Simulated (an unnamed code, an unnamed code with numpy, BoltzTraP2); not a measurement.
# BP: band edges, effective masses and transport, part 3 of 3

Wanted: the gap, valleys, effective masses and constant-relaxation-time transport of BP.

unnamed code; DFT LDA, scalar-relativistic, plane waves, PAW.

So far, gap on the ground-state mesh (eV): step 2 (a first look on a coarse mesh) 0.908; step 3 (relaxing cell and atoms, k-mesh 12×12×6, smearing width 0.02 eV) 0.785; step 6 (k-mesh 12×12×6, smearing width 0.01 eV, other band count) 0.785. Also hole density-of-states mass at 300 K (m_e): step 7 (Boltzmann transport at constant relaxation time) 0.749.

### 8. The same bands in BoltzTraP2

BoltzTraP2 reads the same dense bands, as an independent check.

This step: DFT LDA, scalar-relativistic, plane waves, PAW; rigid bands, constant relaxation time (BoltzTraP2 26.3.1).

Command:

```console
$ btp2 -vv -n 2 interpolate -m 5 -e -0.1 -E 0.1 boltztrap.boltztrap
$ btp2 -vv -n 2 integrate interpolation.bt2 300:801:250
```

Numbers of over 12 decimals in the logs are rounded to 6 here.

Log:

```text
[... loader messages cut ...]
INFO    │ successfully loaded a VASP calculation
INFO    │ Fermi energy: 0.374881
INFO    │ Number of independent second-order linear response tensors: 2
INFO    │ Nvalence (before BANDANA) = 16.0
INFO    │ BANDANA output
INFO    │ 3 0.022584 0.284725 True
INFO    │ 4 0.080044 0.312103 True
INFO    │ 5 0.114094 0.343388 True
INFO    │ 6 0.170410 0.360455 True
INFO    │ 7 0.177211 0.360455 True
INFO    │ 8 0.389307 0.500030 True
INFO    │ 9 0.435413 0.632622 True
INFO    │ 10 0.456960 0.632622 True
INFO    │ 11 0.457217 0.651808 True
INFO    │ Nvalence (after BANDANA chops off low and high lying bands) = 10.0
INFO    │ there are 427 irreducible k points in the input
INFO    │ 2135 irreducible k points have been requested
INFO    │ 24 unique rotations
INFO    │ 51240 total k points in the sphere
INFO    │ 2507 irreducible k points have been generated
INFO    │ the interpolation took 1.19 s
INFO    │ about to save the results to <dir>
INFO    │ saving the results took 0.198 s
INFO    │ successfully loaded a BT2 calculation
INFO    │ Fermi energy: 0.374881
INFO    │ sucessfully loaded interpolation.bt2
INFO    │ rebuilding the bands took 1.74 s
INFO    │ computing the DOS took 0.843 s
INFO    │ smoothing the DOS took 0.000989 s
INFO    │ Temperatures: [300. 550. 800.]
INFO    │ Fermi level from DFT: 0.374881
INFO    │ Refined Fermi level: 0.374949
INFO    │ Intrinsic chemical potential for each T: [0.37494869 0.37494869 0.37494869]
INFO    │ Chemical potentials: [0.04669419 0.04716889 0.04764359 ... 0.62725132 0.62772602 0.62820072]
INFO    │ computing the FD moments took 0.73 s
INFO    │ trace output file: interpolation.trace
INFO    │ conductivity/seebeck output file: interpolation.condtens
INFO    │ Hall coefficient output file: interpolation.halltens
INFO    │ JSON output file: interpolation.btj
```

It took 9.9 s on 2 threads of Intel Xeon Platinum 8259CL at 2.50GHz (Skylake/Cascade Lake), shared host; peak memory 0.55 GiB; 12 s of CPU time.

Resolved: 1.6 or more steps of the interpolation mesh to the thermal or Fermi wavevector, and some 400 points in the thermal shell; interpolated between the rows of .condtens and .halltens to the stated doping; y agrees with x. Transport, by row:

```tsv
T (K)	doping (cm^-3, + holes)	mu - E_VBM (eV)	S x (uV/K)	S z (uV/K)	sigma/tau x (1/(Ω m s))	sigma/tau z (1/(Ω m s))	kappa_e/tau x (W/(m K s))	kappa_e/tau z (W/(m K s))	R_H xyz, B along z (cm³/C)	resolved by the mesh
300	-1.00e21	1.234	-42.4	-20.3	8.79e19	7.35e19	5.84e14	5.39e14	-0.00335	no
300	-3.00e20	1.059	-71	-33.7	2.01e19	3.18e19	1.69e14	2.41e14	-0.0192	no
300	-1.00e20	0.9185	-80.9	-68	6.36e18	1.11e19	4.31e13	7.97e13	-0.0619	no
300	-3.00e19	0.8377	-148.7	-152.9	1.84e18	3.42e18	1.22e13	2.02e13	-0.215	no
300	-1.00e19	0.7929	-223.4	-232.2	6.27e17	1.12e18	3.97e12	6.62e12	-0.644	no
300	-1.00e18	0.7254	-410.5	-428	6.44e16	1.09e17	3.92e11	6.03e11	-6.37	no
300	1.00e18	0.0705	459.6	450	7.03e16	4.82e16	3.69e11	2.73e11	7.77	no
300	1.00e19	0.0056	262.9	258.1	7.18e17	4.80e17	3.82e12	2.70e12	0.77	no
300	3.00e19	-0.0341	172.4	171.9	2.20e18	1.44e18	1.21e13	8.27e12	0.254	no
300	1.00e20	-0.1007	91.8	92.5	6.88e18	4.62e18	4.77e13	3.00e13	0.0801	no
300	3.00e20	-0.2145	43.3	50.7	2.00e19	1.30e19	1.41e14	9.07e13	0.0265	no
300	1.00e21	-0.4611	23.2	33	5.96e19	4.00e19	4.25e14	3.13e14	0.00754	yes
550	-1.00e21	1.226	-79.9	-47.4	8.48e19	7.23e19	1.09e15	9.42e14	-0.00346	yes
550	-3.00e20	1.041	-117.1	-76.8	2.13e19	3.04e19	3.41e14	3.94e14	-0.0172	no
550	-1.00e20	0.9048	-148.4	-129.7	6.50e18	1.10e19	9.48e13	1.31e14	-0.06	no
550	-3.00e19	0.8093	-227.9	-216	1.90e18	3.38e18	2.52e13	3.61e13	-0.207	yes
550	-1.00e19	0.7453	-313.7	-305.9	6.33e17	1.12e18	8.14e12	1.17e13	-0.626	yes
550	-1.00e18	0.6306	-507.4	-502.2	6.34e16	1.12e17	8.10e11	1.15e12	-6.27	yes
550	1.00e18	0.1736	530.8	528.5	7.04e16	4.67e16	6.99e11	4.80e11	7.82	yes
550	1.00e19	0.0607	333.8	332.3	7.04e17	4.66e17	7.02e12	4.71e12	0.782	yes
550	3.00e19	5.00e-4	242.2	241.5	2.11e18	1.39e18	2.16e13	1.43e13	0.261	yes
550	1.00e20	-0.0842	151.3	150.5	6.86e18	4.52e18	7.55e13	5.01e13	0.0795	no
550	3.00e20	-0.2068	84.4	86.1	1.97e19	1.29e19	2.37e14	1.58e14	0.0265	yes
550	1.00e21	-0.4546	43.5	57.1	5.86e19	4.14e19	7.69e14	5.85e14	0.00746	yes
800	-1.00e21	1.211	-112.2	-71.9	8.42e19	7.01e19	1.60e15	1.30e15	-0.00339	yes
800	-3.00e20	1.016	-164.5	-113.4	2.22e19	2.83e19	5.07e14	5.08e14	-0.0156	yes
800	-1.00e20	0.8775	-215.6	-176	6.83e18	1.05e19	1.63e14	1.76e14	-0.0546	no
800	-3.00e19	0.7654	-299.5	-266.9	1.99e18	3.23e18	4.62e13	5.14e13	-0.191	yes
800	-1.00e19	0.6806	-387.4	-357.8	6.60e17	1.08e18	1.55e13	1.72e13	-0.579	yes
800	-1.00e18	0.5203	-527.9	-530.7	7.08e16	1.14e17	5.67e12	4.42e12	-4.95	yes
800	1.00e18	0.2901	527.3	463.2	7.36e16	5.11e16	5.00e12	6.71e12	6.92	yes
800	1.00e19	0.1309	380.9	380.8	6.85e17	4.53e17	1.04e13	7.57e12	0.787	yes
800	3.00e19	0.0485	288.9	289.8	2.05e18	1.35e18	3.03e13	2.12e13	0.263	yes
800	1.00e20	-0.0573	192.9	194.6	6.71e18	4.43e18	1.03e14	7.25e13	0.0793	yes
800	3.00e20	-0.1931	117.4	122	1.94e19	1.28e19	3.23e14	2.33e14	0.0263	yes
800	1.00e21	-0.4451	62.8	80.6	5.79e19	4.23e19	1.08e15	8.55e14	0.00743	yes
```

Where its mesh resolves the carriers it lies within 2 µV/K of the own sums, in the mean over directions.

### 9. Transport again, with the gap or the interpolation changed

Another number of star functions tests whether the interpolation has settled.

This step: DFT LDA, scalar-relativistic, plane waves, PAW (unnamed code with numpy post-processing).

This step gave:

* hole density-of-states mass at 300 K: 0.753 m_e, all valleys
* electron density-of-states mass at 300 K: 0.543 m_e, all valleys; rough where light

Mean of the diagonal. Seebeck coefficient against n-type doping:

```tsv
n-type doping (cm^-3)	300 K (μV/K)	600 K (μV/K)	900 K (μV/K)
1.0e17	-616	-669	-151
1.0e18	-418	-520	-446
3.0e18	-326	-427	-480
1.0e19	-228	-325	-400
3.0e19	-148	-238	-312
1.0e20	-80.2	-155	-224
3.0e20	-54.6	-112	-163
1.0e21	-39.9	-76.7	-110
```

Mean of the diagonal. The Seebeck coefficient by p-type doping:

```tsv
p-type doping (cm^-3)	300 K (μV/K)	600 K (μV/K)	900 K (μV/K)
1.0e17	650	659	-31.1
1.0e18	452	540	353
3.0e18	358	447	459
1.0e19	258	344	394
3.0e19	171	253	305
1.0e20	93.7	161	209
3.0e20	48.7	93.1	132
1.0e21	25.1	51.2	76.3
```

The hot, lightly doped rows show conduction by both carriers. Its onset is set by the gap, which a semilocal level does not get right.

Settings: bands on 24×24×12 points, 6120 star functions (12 a point), sums on 144×144×77; no shift of the gap.

For p-type 1e18 cm⁻³ at 900 K the Seebeck coefficient goes from 354 to 353 µV/K.

### 10. Results

```
gap                                                      : 0.785 eV, indirect
valence-band maximum                                     : Γ
conduction-band minimum                                  : K
electron masses (mₑ)                                     : 0.244, 0.419, 0.419
electron valleys                                         : 2
hole masses along [100], from the top branch down (mₑ)   : 0.588, 0.214
hole masses along [001], from the top branch down (mₑ)   : 0.579, 0.579
Seebeck coefficient at 300 K, n-type 1e19 cm⁻³ (x, y, z) : -226, -226, -230 µV/K
Seebeck coefficient at 300 K, p-type 1e19 cm⁻³ (x, y, z) : 259, 259, 256 µV/K
```

What this shows: BP has an indirect gap of 0.79 eV at this level, from Γ to K, with conductivity masses of 0.34 mₑ (from the curvature) for electrons and 0.45 mₑ (thermal average) for holes. The conduction valley is anisotropic: its heaviest mass is 1.7 times its lightest. The valence top is 2-fold degenerate, so holes have several branches whose masses depend on direction. At 1e20 cm⁻³ and 300 K the power factor over τ is about equal for electrons and holes. At low doping and high temperature, carriers excited across this gap cut the Seebeck coefficient and raise the Lorenz number. BoltzTraP2 and the finer own interpolation differ by 1 µV/K in the median over 1 shared points, 1 at most. Between 1e17 and 1e18 cm⁻³ the Seebeck coefficient of holes falls by 198 µV/K, the (k/e) ln 10 = 198 µV/K a decade of a non-degenerate gas. The Lorenz number goes from 1.82 there (1.86 for one parabolic band at constant τ) to 2.46 at 1e21 cm⁻³, near the degenerate limit of 2.44, in 1e-8 V²/K². Semilocal functionals usually give gaps that are too small, and light masses that are too light along with them.

[Launcher and loader lines and one remark on files are left out of these logs.]

[Logs are printed without paths, hosts, clocks, repeated set-up lines and the standing remarks that a program may print on its own settings, such as how far it seeks lower states.]

[Hosts, paths, dates, database ids (printed as entryN), source tags and the programs' standing remarks are cut or masked in the printed files.]
